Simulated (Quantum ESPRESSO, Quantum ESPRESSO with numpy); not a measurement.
# Strain and the band edges of KBr, part 2 of 2

Aim: how do the band edges of KBr move and split under small strains?

Quantum ESPRESSO 7.5; DFT PBE, scalar-relativistic, plane waves, PseudoDojo norm-conserving pseudopotentials, table sr-pbe-0.4.1-standard.

So far. Step 6 (Ground state of the strained cell: uniform, -1 %): The run ends at a pressure of 1.24 GPa. Step 8 (Ground state of the strained cell: along z, +1 %): The run ends at a pressure of 0.54 GPa.

## 10. Ground state of the strained cell: along z, -1 %

The opposite sign, so that central differences cancel the even orders.

The cell differs from the one that the last finished run ended in (a 4.690 → 4.644 Å, b 4.690 → 4.644 Å, α 60.2 → 59.8°, β 60.2 → 59.8°, γ 59.7 → 60.3°).

scf.in

```
 &control
    calculation='scf',
    prefix='x',
    outdir='./tmp',
    pseudo_dir='./pseudo',
    tprnfor=.true.,
    tstress=.true.,
 /
 &system
    ibrav=0,
    nat=2,
    ntyp=2,
    ecutwfc=74.0,
    occupations='fixed',
    nbnd=10,
 /
 &electrons
    conv_thr=1.0d-10,
    mixing_beta=0.7,
    electron_maxstep=100,
 /
ATOMIC_SPECIES
 K      39.0983  K.upf
 Br     79.9040  Br.upf
CELL_PARAMETERS angstrom
     0.000000000    3.300000000    3.267000000
     3.300000000    0.000000000    3.267000000
     3.300000000    3.300000000    0.000000000
ATOMIC_POSITIONS crystal
 K      0.000000000   0.000000000   0.000000000
 Br     0.500000000   0.500000000   0.500000000
K_POINTS automatic
 6 6 6 0 0 0
```

The run is started by

```sh
$ OMP_NUM_THREADS=1 mpirun -n 4 pw.x -nk 4 -in scf.in > scf.out
```

Log:

```text
[banner, memory and clock lines left out]
Program PWSCF v.7.5

     Message from routine setup:
     using ibrav=0 with symmetry is DISCOURAGED, use correct ibrav instead

     G-vector sticks info

     bravais-lattice index     =            0
     lattice parameter (alat)  =       8.7752  a.u.
     unit-cell volume          =     480.1795 (a.u.)^3
     number of atoms/cell      =            2
     number of atomic types    =            2
     number of electrons       =        16.00
[...]
atom    2 type  2   force =    -0.00000000    0.00000000    0.00000000

     Total force =     0.000000     Total SCF correction =     0.000000

     Computing stress (Cartesian axis) and pressure

          total   stress  (Ry/bohr**3)                   (kbar)     P=        8.79
   0.00005179  -0.00000000  -0.00000000            7.62       -0.00       -0.00
  -0.00000000   0.00005179  -0.00000000           -0.00        7.62       -0.00
  -0.00000000  -0.00000000   0.00007575           -0.00       -0.00       11.14

     XML data file, charge density, pseudopotentials, collected wavefunctions
[key lines of the parts left out:]
!    total energy              =     -91.83597354 Ry
convergence has been achieved in   9 iterations
```

It took 11 s on 4 MPI ranks of Arm Neoverse V1, shared host; peak memory 0.31 GiB.

The run ends at a pressure of 0.88 GPa.

## 11. Strained cell: along z, -1 %

bands.in

```
 &control
  verbosity = 'high'
    calculation='bands',
    prefix='x',
    outdir='./tmp',
    pseudo_dir='./pseudo',
 /
 &system
  nbnd = 16
    ibrav=0,
    nat=2,
    ntyp=2,
    ecutwfc=74.0,
    occupations='fixed',
 /
 &electrons
  diago_full_acc = .true.
  diago_thr_init = 1.0d-9
    conv_thr=1.0d-10,
    mixing_beta=0.7,
    electron_maxstep=100,
 /
ATOMIC_SPECIES
 K      39.0983  K.upf
 Br     79.9040  Br.upf
CELL_PARAMETERS angstrom
     0.000000000    3.300000000    3.267000000
     3.300000000    0.000000000    3.267000000
     3.300000000    3.300000000    0.000000000
ATOMIC_POSITIONS crystal
 K      0.000000000   0.000000000   0.000000000
 Br     0.500000000   0.500000000   0.500000000
K_POINTS crystal
 2
   0.000000000  0.000000000  0.000000000 1
   0.000000000  0.000000000  0.000000000 1
```

The run is started by

```sh
$ OMP_NUM_THREADS=1 mpirun -n 4 pw.x -nk 4 -in bands.in > bands.out
```

Log:

```text
[banner, memory and clock lines left out]
Program PWSCF v.7.5

     Atomic positions and unit cell read from directory:
     ./tmp/x.save/

     Message from routine setup:
     using ibrav=0 with symmetry is DISCOURAGED, use correct ibrav instead

     Message from routine divide_et_impera:
     suboptimal parallelization: some nodes have no k-points

     G-vector sticks info

     bravais-lattice index     =            0
     lattice parameter (alat)  =       8.7752  a.u.
     unit-cell volume          =     480.1795 (a.u.)^3
     number of atoms/cell      =            2
[...]
Band Structure Calculation
     Davidson diagonalization with overlap

     Computing kpt #:     1  of     1 on this pool

     ethr =  1.00E-09,  avg # of iterations = 68.0

     End of band structure calculation

          k = 0.0000 0.0000 0.0000 (  5089 PWs)   bands (ev):

   -26.5714 -11.1215 -10.0494 -10.0491 -10.0491   1.1838   1.1838   1.1890
     5.6484   8.7752   8.7752   8.8371   9.5979   9.6440  12.8085  16.1015

          k = 0.0000 0.0000 0.0000 (  5089 PWs)   bands (ev):

   -26.5714 -11.1215 -10.0494 -10.0491 -10.0491   1.1838   1.1838   1.1890
     5.6484   8.7752   8.7752   8.8371   9.5979   9.6440  12.8085  16.1015

     XML data file, pseudopotentials, collected wavefunctions
```

Wall time 2.1 s (4 MPI ranks); peak memory 0.31 GiB; 8.1 s of CPU time.

From the highest filled level of the list; bands 1 to 8 are filled. Levels at the listed points:

```csv
k1,k2,k3,band 6 (eV),band 7 (eV),band 8 (eV),band 9 (eV),band 10 (eV),band 11 (eV)
0,0,0,-0.0052,-0.0052,0,4.459,7.586,7.586
0,0,0,-0.0052,-0.0052,0,4.459,7.586,7.586
```

## 12. Ground state of the strained cell: shear along [111], +1 %

A shear along [111] gives the trigonal potential and C44.

The cell differs from the one that the last finished run ended in (a 4.644 → 4.714 Å, b 4.644 → 4.714 Å, c 4.667 → 4.714 Å, α 59.8 → 58.7°, β 59.8 → 58.7°, γ 60.3 → 58.7°).

scf.in: that of step 10 with these lines changed.

```diff
@@ -25,5 +25,5 @@
 CELL_PARAMETERS angstrom
-     0.000000000    3.300000000    3.267000000
-     3.300000000    0.000000000    3.267000000
-     3.300000000    3.300000000    0.000000000
+     0.066000000    3.333000000    3.333000000
+     3.333000000    0.066000000    3.333000000
+     3.333000000    3.333000000    0.066000000
 ATOMIC_POSITIONS crystal
```

The run is started by

```sh
$ OMP_NUM_THREADS=1 mpirun -n 4 pw.x -nk 4 -in scf.in > scf.out
```

Log:

```text
[banner, memory and clock lines left out]
Program PWSCF v.7.5

     Message from routine setup:
     using ibrav=0 with symmetry is DISCOURAGED, use correct ibrav instead

     G-vector sticks info

     bravais-lattice index     =            0
     lattice parameter (alat)  =       8.9082  a.u.
     unit-cell volume          =     484.8853 (a.u.)^3
     number of atoms/cell      =            2
     number of atomic types    =            2
     number of electrons       =        16.00
[...]
atom    2 type  2   force =     0.00000000   -0.00000000   -0.00000000

     Total force =     0.000000     Total SCF correction =     0.000000

     Computing stress (Cartesian axis) and pressure

          total   stress  (Ry/bohr**3)                   (kbar)     P=        7.01
   0.00004764  -0.00000721  -0.00000721            7.01       -1.06       -1.06
  -0.00000721   0.00004764  -0.00000721           -1.06        7.01       -1.06
  -0.00000721  -0.00000721   0.00004764           -1.06       -1.06        7.01

     XML data file, charge density, pseudopotentials, collected wavefunctions
[key lines of the parts left out:]
!    total energy              =     -91.83616330 Ry
convergence has been achieved in   9 iterations
```

Wall time 11 s (4 MPI ranks); peak memory 0.31 GiB.

The run ends at a pressure of 0.70 GPa.

## 13. Strained cell: shear along [111], +1 %

bands.in: that of step 11 with these lines changed.

```diff
@@ -26,5 +26,5 @@
 CELL_PARAMETERS angstrom
-     0.000000000    3.300000000    3.267000000
-     3.300000000    0.000000000    3.267000000
-     3.300000000    3.300000000    0.000000000
+     0.066000000    3.333000000    3.333000000
+     3.333000000    0.066000000    3.333000000
+     3.333000000    3.333000000    0.066000000
 ATOMIC_POSITIONS crystal
```

The run is started by

```sh
$ OMP_NUM_THREADS=1 mpirun -n 4 pw.x -nk 4 -in bands.in > bands.out
```

Log:

```text
[banner, memory and clock lines left out]
Program PWSCF v.7.5

     Atomic positions and unit cell read from directory:
     ./tmp/x.save/

     Message from routine setup:
     using ibrav=0 with symmetry is DISCOURAGED, use correct ibrav instead

     Message from routine divide_et_impera:
     suboptimal parallelization: some nodes have no k-points

     G-vector sticks info

     bravais-lattice index     =            0
     lattice parameter (alat)  =       8.9082  a.u.
     unit-cell volume          =     484.8853 (a.u.)^3
     number of atoms/cell      =            2
[...]
Band Structure Calculation
     Davidson diagonalization with overlap

     Computing kpt #:     1  of     1 on this pool

     ethr =  1.00E-09,  avg # of iterations = 72.0

     End of band structure calculation

          k = 0.0000 0.0000 0.0000 (  5199 PWs)   bands (ev):

   -26.6615 -11.1747 -10.1393 -10.1393 -10.1365   1.0754   1.1439   1.1439
     5.5532   8.5780   8.8047   8.8047   9.5499   9.5499  12.7180  15.9955

          k = 0.0000 0.0000 0.0000 (  5199 PWs)   bands (ev):

   -26.6615 -11.1747 -10.1393 -10.1393 -10.1365   1.0754   1.1439   1.1439
     5.5532   8.5780   8.8047   8.8047   9.5499   9.5499  12.7180  15.9955

     XML data file, pseudopotentials, collected wavefunctions
```

Elapsed: 2.2 s, on 4 MPI ranks; peak memory 0.31 GiB; 8.4 s of CPU time.

From the highest filled level of the list; bands 1 to 8 are filled. Levels at the listed points:

```
k1  k2  k3  band 6 (eV)  band 7 (eV)  band 8 (eV)  band 9 (eV)  band 10 (eV)  band 11 (eV)
 0   0   0      -0.0685            0            0        4.409         7.434         7.661
 0   0   0      -0.0685            0            0        4.409         7.434         7.661
```

## 14. Ground state of the strained cell: shear along [111], -1 %

The opposite sign, so that central differences cancel the even orders.

The cell differs from the one that the last finished run ended in (a 4.714 → 4.621 Å, b 4.714 → 4.621 Å, c 4.714 → 4.621 Å, α 58.7 → 61.3°, β 58.7 → 61.3°, γ 58.7 → 61.3°).

scf.in: that of step 12 with these lines changed.

```diff
@@ -25,5 +25,5 @@
 CELL_PARAMETERS angstrom
-     0.066000000    3.333000000    3.333000000
-     3.333000000    0.066000000    3.333000000
-     3.333000000    3.333000000    0.066000000
+    -0.066000000    3.267000000    3.267000000
+     3.267000000   -0.066000000    3.267000000
+     3.267000000    3.267000000   -0.066000000
 ATOMIC_POSITIONS crystal
```

The run is started by

```sh
$ OMP_NUM_THREADS=1 mpirun -n 4 pw.x -nk 4 -in scf.in > scf.out
```

Log:

```text
[banner, memory and clock lines left out]
Program PWSCF v.7.5

     Message from routine setup:
     using ibrav=0 with symmetry is DISCOURAGED, use correct ibrav instead

     G-vector sticks info

     bravais-lattice index     =            0
     lattice parameter (alat)  =       8.7319  a.u.
     unit-cell volume          =     484.8833 (a.u.)^3
     number of atoms/cell      =            2
     number of atomic types    =            2
     number of electrons       =        16.00
[...]
atom    2 type  2   force =    -0.00000000   -0.00000000   -0.00000000

     Total force =     0.000000     Total SCF correction =     0.000000

     Computing stress (Cartesian axis) and pressure

          total   stress  (Ry/bohr**3)                   (kbar)     P=        7.01
   0.00004763   0.00000640   0.00000640            7.01        0.94        0.94
   0.00000640   0.00004763   0.00000640            0.94        7.01        0.94
   0.00000640   0.00000640   0.00004763            0.94        0.94        7.01

     XML data file, charge density, pseudopotentials, collected wavefunctions
[key lines of the parts left out:]
!    total energy              =     -91.83616975 Ry
convergence has been achieved in   9 iterations
```

Wall time 9.4 s (4 MPI ranks); peak memory 0.31 GiB; 37 s of CPU time.

The run ends at a pressure of 0.70 GPa.

## 15. Strained cell: shear along [111], -1 %

bands.in: that of step 13 with these lines changed.

```diff
@@ -26,5 +26,5 @@
 CELL_PARAMETERS angstrom
-     0.066000000    3.333000000    3.333000000
-     3.333000000    0.066000000    3.333000000
-     3.333000000    3.333000000    0.066000000
+    -0.066000000    3.267000000    3.267000000
+     3.267000000   -0.066000000    3.267000000
+     3.267000000    3.267000000   -0.066000000
 ATOMIC_POSITIONS crystal
```

The run is started by

```sh
$ OMP_NUM_THREADS=1 mpirun -n 4 pw.x -nk 4 -in bands.in > bands.out
```

Log:

```text
[banner, memory and clock lines left out]
Program PWSCF v.7.5

     Atomic positions and unit cell read from directory:
     ./tmp/x.save/

     Message from routine setup:
     using ibrav=0 with symmetry is DISCOURAGED, use correct ibrav instead

     Message from routine divide_et_impera:
     suboptimal parallelization: some nodes have no k-points

     G-vector sticks info

     bravais-lattice index     =            0
     lattice parameter (alat)  =       8.7319  a.u.
     unit-cell volume          =     484.8833 (a.u.)^3
     number of atoms/cell      =            2
[...]
Band Structure Calculation
     Davidson diagonalization with overlap

     Computing kpt #:     1  of     1 on this pool

     ethr =  1.00E-09,  avg # of iterations = 65.0

     End of band structure calculation

          k = 0.0000 0.0000 0.0000 (  5167 PWs)   bands (ev):

   -26.6614 -11.1747 -10.1400 -10.1373 -10.1373   1.0996   1.0996   1.1637
     5.5535   8.6479   8.6479   8.8921   9.5499   9.5499  12.7184  16.0073

          k = 0.0000 0.0000 0.0000 (  5167 PWs)   bands (ev):

   -26.6614 -11.1747 -10.1400 -10.1373 -10.1373   1.0996   1.0996   1.1637
     5.5535   8.6479   8.6479   8.8921   9.5499   9.5499  12.7184  16.0073

     XML data file, pseudopotentials, collected wavefunctions
```

The job ended after 1.9 s (4 MPI ranks; peak memory 0.31 GiB).

From the highest filled level of the list; bands 1 to 8 are filled. Levels at the listed points:

```
k1  k2  k3  band 6 (eV)  band 7 (eV)  band 8 (eV)  band 9 (eV)  band 10 (eV)  band 11 (eV)
 0   0   0       -0.064       -0.064            0         4.39         7.484         7.484
 0   0   0       -0.064       -0.064            0         4.39         7.484         7.484
```

## 16. Deformation potentials

Levels of different cells share no zero. Differences between bands need none; single edges are taken against the potential at the nuclei and a deep semicore band.

This step: DFT PBE, scalar-relativistic, plane waves, PseudoDojo norm-conserving pseudopotentials, table sr-pbe-0.4.1-standard (Quantum ESPRESSO with numpy post-processing).

Numbers from this step:

- bulk modulus: 16.8 GPa
- conduction volume potential: -0.538 eV, from the deepest semicore band
- valence volume potential: 2.153 eV, from the deepest semicore band
- C11: 38.6 GPa
- C12: 5.9 GPa
- C44: 5 GPa
- shear deformation potential b: -0.156 eV (Bir-Pikus, valence band at Γ)
- shear deformation potential d: -1.275 eV (Bir-Pikus, valence band at Γ)
- effective acoustic potentials: 0.54, 2.69 eV, electrons and holes, as the scattering model takes them: the volume part, with a shear part where a uniaxial potential or b and d were obtained; below cubic symmetry the r.m.s. over the strain directions that were run, each counted once
- volume deformation potential of the gap: -2.691 eV, dE_gap/dlnV
- pressure coefficient of the gap: 160 meV/GPa

Central differences at +-0.01; hydro per unit volume strain; trig: xy = yz = xz; mean over a degenerate set; potential at the nuclei: smooth potential under a Gaussian of 0.2 Å, mean over atoms; neither reference gives absolute potentials. Deformation, by row:

| strain | band | point | kx (Å⁻¹) | ky (Å⁻¹) | kz (Å⁻¹) | dE/d(strain), from the electrostatic potential at the nuclei (eV) | the same from the deepest semicore band (eV) | lowest branch less the mean (eV) | highest branch less the mean (eV) |
| --- | --- | --- | --- | --- | --- | --- | --- | --- | --- |
| hydro | conduction | Γ | 0 | 0 | 0 | -1.654 | -0.538 | - | - |
| hydro | valence | Γ | 0 | 0 | 0 | 1.037 | 2.153 | 0 | 0 |
| zz | conduction | Γ | 0 | 0 | 0 | -1.652 | -0.533 | - | - |
| zz | valence | Γ | 0 | 0 | 0 | 1.035 | 2.154 | -0.312 | 0.156 |
| trig | conduction | Γ | 0 | 0 | 0 | -0.012 | -0.01 | - | - |
| trig | valence | Γ | 0 | 0 | 0 | 0.006 | 0.008 | -4.417 | 2.209 |

One per cent more volume, by uniform scaling, moves the gap of 4.44 eV by -27 meV.

## 17. Summary of results

```yaml
bulk_modulus: 16.8 GPa
conduction_volume_potential: -0.538 eV, from the deepest semicore band
valence_volume_potential: 2.153 eV, from the deepest semicore band
c11: 38.6 GPa
c12: 5.9 GPa
c44: 5 GPa
shear_deformation_potential_b: -0.156 eV (Bir-Pikus, valence band at Γ)
shear_deformation_potential_d: -1.275 eV (Bir-Pikus, valence band at Γ)
effective_acoustic_potentials: 0.54, 2.69 eV, electrons and holes, as the scattering model takes them: the volume part, with a shear part where a uniaxial potential or b and d were obtained; below cubic symmetry the r.m.s. over the strain directions that were run, each counted once
volume_deformation_potential_of_the_gap: -2.691 eV, dE_gap/dlnV
pressure_coefficient_of_the_gap: 160 meV/GPa
```

What this shows: The gap changes by -2.69 eV per unit of uniform volume strain, and by 160 meV per GPa of hydrostatic pressure. Uniform shrinking of the cell opens the gap. Differences between bands need no reference. Shifts of a single edge depend on the reference, and neither one used here is absolute. Spin–orbit coupling is left out, which can shift and split bands of the heavier elements.

[Launcher and loader lines and one remark on files are left out of these logs.]

[Logs are printed without paths, hosts, clocks, repeated set-up lines and the standing remarks that a program may print on its own settings, such as how far it seeks lower states.]

[Hosts, paths, dates, database ids (printed as entryN), source tags and the programs' standing remarks are cut or masked in the printed files.]
